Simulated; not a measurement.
# FeS2 (Marcasite): the PBE gap against the k mesh of the density

How far can the k mesh of the density be lowered for the gap of FeS2 (Marcasite)?

Calculated with an electronic-structure code; DFT, PBE, plane waves, PAW.

Most raw output is cut from this account.

## Step 1: The structure

The structure is orthorhombic, space group Pnnm (No. 58). Conventional cell: a = 4.445 Å, b = 5.425 Å, c = 3.386 Å, α = 90.00°, β = 90.00°, γ = 90.00°. Nearest to Fe lie 6 S at 2.24 to 2.25 Å. Nearest to S lie 1 S at 2.21 Å and 3 Fe at 2.24 to 2.25 Å. Farther neighbours and most contacts between anions are not listed.

As a file:

```cif
data_structure
_symmetry_space_group_name_H-M 'P 1'
_symmetry_Int_Tables_number 1
_cell_length_a 4.4446
_cell_length_b 5.4246
_cell_length_c 3.3864
_cell_angle_alpha 90.000
_cell_angle_beta 90.000
_cell_angle_gamma 90.000
_cell_volume 81.65
loop_
_atom_site_label
_atom_site_type_symbol
_atom_site_fract_x
_atom_site_fract_y
_atom_site_fract_z
_atom_site_occupancy
Fe1 Fe 0.00000 0.00000 0.00000 1
Fe2 Fe 0.50000 0.50000 0.50000 1
S3 S 0.20040 0.37870 0.00000 1
S4 S 0.79960 0.62130 0.00000 1
S5 S 0.70040 0.12130 0.50000 1
S6 S 0.29960 0.87870 0.50000 1
```

The cell and positions come from the Crystallography Open Database and are kept as given unless a step says otherwise. The default PAW set here is soft_2. Its files were made with PBE.

## Step 2: k mesh of the density: 2×2×2

The input, input.yaml:

```yaml
crystal:
  lattice:
    - [4.4446, 0.0, 0.0]
    - [0.0, 5.4246, 0.0]
    - [0.0, 0.0, 3.3864]
  atoms:
    - { symbol: Fe, position: [0.0, 0.0, 0.0] }
    - { symbol: Fe, position: [0.5, 0.5, 0.5] }
    - { symbol: S, position: [0.2004, 0.3787, 0.0] }
    - { symbol: S, position: [0.7996, 0.6213, 0.0] }
    - { symbol: S, position: [0.7004, 0.1213, 0.5] }
    - { symbol: S, position: [0.2996, 0.8787, 0.5] }
kpoints:
  mp_grid: { grid: [2, 2, 2] }
  band_path:
    path:
      - [0.0, 0.0, 0.0]
      - [0.5, 0.0, 0.0]
      - [0.5, 0.5, 0.0]
      - [0.0, 0.5, 0.0]
      - [0.0, 0.0, 0.5]
      - [0.5, 0.0, 0.5]
      - [0.5, 0.5, 0.5]
      - [0.0, 0.5, 0.5]
      - [0.4, 0.0, 0.0]
      - [0.0, -0.5, 0.375]
    npoints: 1
hamiltonian:
  xc: pbe
scf:
  occupations: { method: fixed }
  n_extra_bands: 6
output:
  eigenvalues: true
```

Started as:

```sh
dft run input.yaml --threads 3 --pin off --max-ram 92160MiB --backend cuda --events-out ev --progress --plain --runs-dir out --devices 1 --max-vram 13GiB
```

Wall time 5.2 s (1 × NVIDIA H100 80GB HBM3 (shared by 6 runs) with 3 threads of AMD EPYC 7R13 (Zen 3), shared host); peak memory 0.94 GiB; 3.7 s of CPU time.

This step gave:

| Item | Value |
| --- | --- |
| gap | 0.8153 eV |
| valence top at | k = (0.400, 0.000, 0.000) |
| conduction bottom at | T |
| least direct gap | 1.163 eV |

The gap is indirect, with the least direct gap 0.35 eV higher.

## Step 3: k mesh of the density: 4×2×4

input.yaml, as its differences from that of step 2:

```diff
@@ -13,3 +13,3 @@
 kpoints:
-  mp_grid: { grid: [2, 2, 2] }
+  mp_grid: { grid: [4, 2, 4] }
   band_path:
@@ -34 +34,5 @@
   eigenvalues: true
+  write_density: true
+  write_potential: true
+  elf: true
+  volumetric_format: npy
```

Run time: 8.3 s. Hardware: 1 × NVIDIA H100 80GB HBM3 (shared by 6 runs) with 3 threads; peak memory 0.94 GiB.

This step gave:

- gap: 0.8353 eV
- valence top at: k = (0.400, 0.000, 0.000)
- conduction bottom at: T
- least direct gap: 1.158 eV

The gap is 0.835 eV, +0.020 eV from the run before at this level.

## Step 4: k mesh of the density: 6×4×8 (the default)

input.yaml, the sections that differ from step 3:

```yaml
kpoints:
  mp_grid: { grid: [6, 4, 8] }
  band_path:
    path:
      - [[0.0, 0.0, 0.0], [0.5, 0.0, 0.0], [0.5, 0.5, 0.0], [0.0, 0.5, 0.0], [0.0, 0.0, 0.0], [0.0, 0.0, 0.5], [0.5, 0.0, 0.5], [0.5, 0.5, 0.5], [0.0, 0.5, 0.5], [0.0, 0.0, 0.5]]
      - [[0.5, 0.0, 0.0], [0.5, 0.0, 0.5]]
      - [[0.0, 0.5, 0.0], [0.0, 0.5, 0.5]]
      - [[0.5, 0.5, 0.0], [0.5, 0.5, 0.5]]
    npoints: 10
scf:
  occupations: { method: fermi_dirac, width: 0.02 }
  n_extra_bands: 6
# crystal, hamiltonian, output: as in step 3
```

The job ended after 15 s (1 × NVIDIA H100 80GB HBM3 (shared by 6 runs) with 3 threads; peak memory 0.98 GiB; 6.1 s of CPU time).

Numbers from this step:

* gap: 0.8390 eV
* valence top at: k = (0.400, 0.000, 0.000)
* conduction bottom at: T
* least direct gap: 1.162 eV

The gap is 0.839 eV, +0.004 eV from the run before at this level.

## Step 5: k mesh of the density: 8×6×10

input.yaml, the sections that differ from step 4:

```yaml
kpoints:
  mp_grid: { grid: [8, 6, 10] }
  band_path:
    path:
      - [0.0, 0.0, 0.0]
      - [0.5, 0.0, 0.0]
      - [0.5, 0.5, 0.0]
      - [0.0, 0.5, 0.0]
      - [0.0, 0.0, 0.5]
      - [0.5, 0.0, 0.5]
      - [0.5, 0.5, 0.5]
      - [0.0, 0.5, 0.5]
      - [0.4, 0.0, 0.0]
      - [0.0, -0.5, 0.375]
    npoints: 1
scf:
  occupations: { method: fixed }
  n_extra_bands: 6
output:
  eigenvalues: true
# crystal, hamiltonian: as in step 4
```

The job ended after 15 s (1 × NVIDIA H100 80GB HBM3 (shared by 6 runs) with 3 threads; peak memory 0.96 GiB; 18 s of CPU time).

This step gave:

| Quantity | Value |
| --- | --- |
| gap | 0.8389 eV |
| valence top at | k = (0.400, 0.000, 0.000) |
| conduction bottom at | T |
| least direct gap | 1.158 eV |

The gap is 0.839 eV, as in the run before at this level.

## Step 6: The series

Differences are against the last row; a negative gap means that bands overlap, and a run with a band path holds that path's time. Times are wall times on 1 × NVIDIA H100 80GB HBM3 (shared by 6 runs) with 3 threads of AMD EPYC 7R13 (Zen 3), shared host, good to a factor of about two.

```
k mesh of the density  gap (eV)  direct gap (eV)  gap error (eV)  energy error (meV/atom)  irreducible k   time
                2×2×2     0.815            1.163          −0.024                    +40.7              8  5.2 s
                4×2×4     0.835            1.158          −0.004                     +1.3             18  8.3 s
                6×4×8     0.839            1.162         +0.0001                     +0.0             60   15 s
               8×6×10     0.839            1.158          +0.000                     +0.0            120   15 s
```

## Step 7: Outcome

* 2×2×2: 0.815 eV
* 4×2×4: 0.835 eV
* 6×4×8: 0.839 eV
* 8×6×10: 0.839 eV

**Reading.** The gap holds to 0.02 eV from 4×2×4 on. At 2×2×2 the gap is off by −0.024 eV and the energy by +41 meV/atom. The gap is read over the mesh and added points near the edges, so meshes differ mainly through the density and, for a hybrid, the exchange operator. The runs have no spin polarisation. For a closed low-spin shell that is the natural state; where a d or f shell is open it is a constraint, and the gap is then not the crystal's own.

[Paths, hosts, dates, memory and timing lines, banners, echoed tables and standing remarks are left out of the program output.]

[Logs are printed without paths, hosts, clocks, repeated set-up lines and the standing remarks that a program may print on its own settings, such as how far it seeks lower states.]

[Runs of the session that timed out or met a known fault of the program may be left out.]

[Cells called generated may have been cut or substituted from an entry of the Crystallography Open Database or the Materials Project.]

[Hosts, paths, dates, database ids (printed as entryN), source tags and the programs' standing remarks are cut or masked in the printed files.]
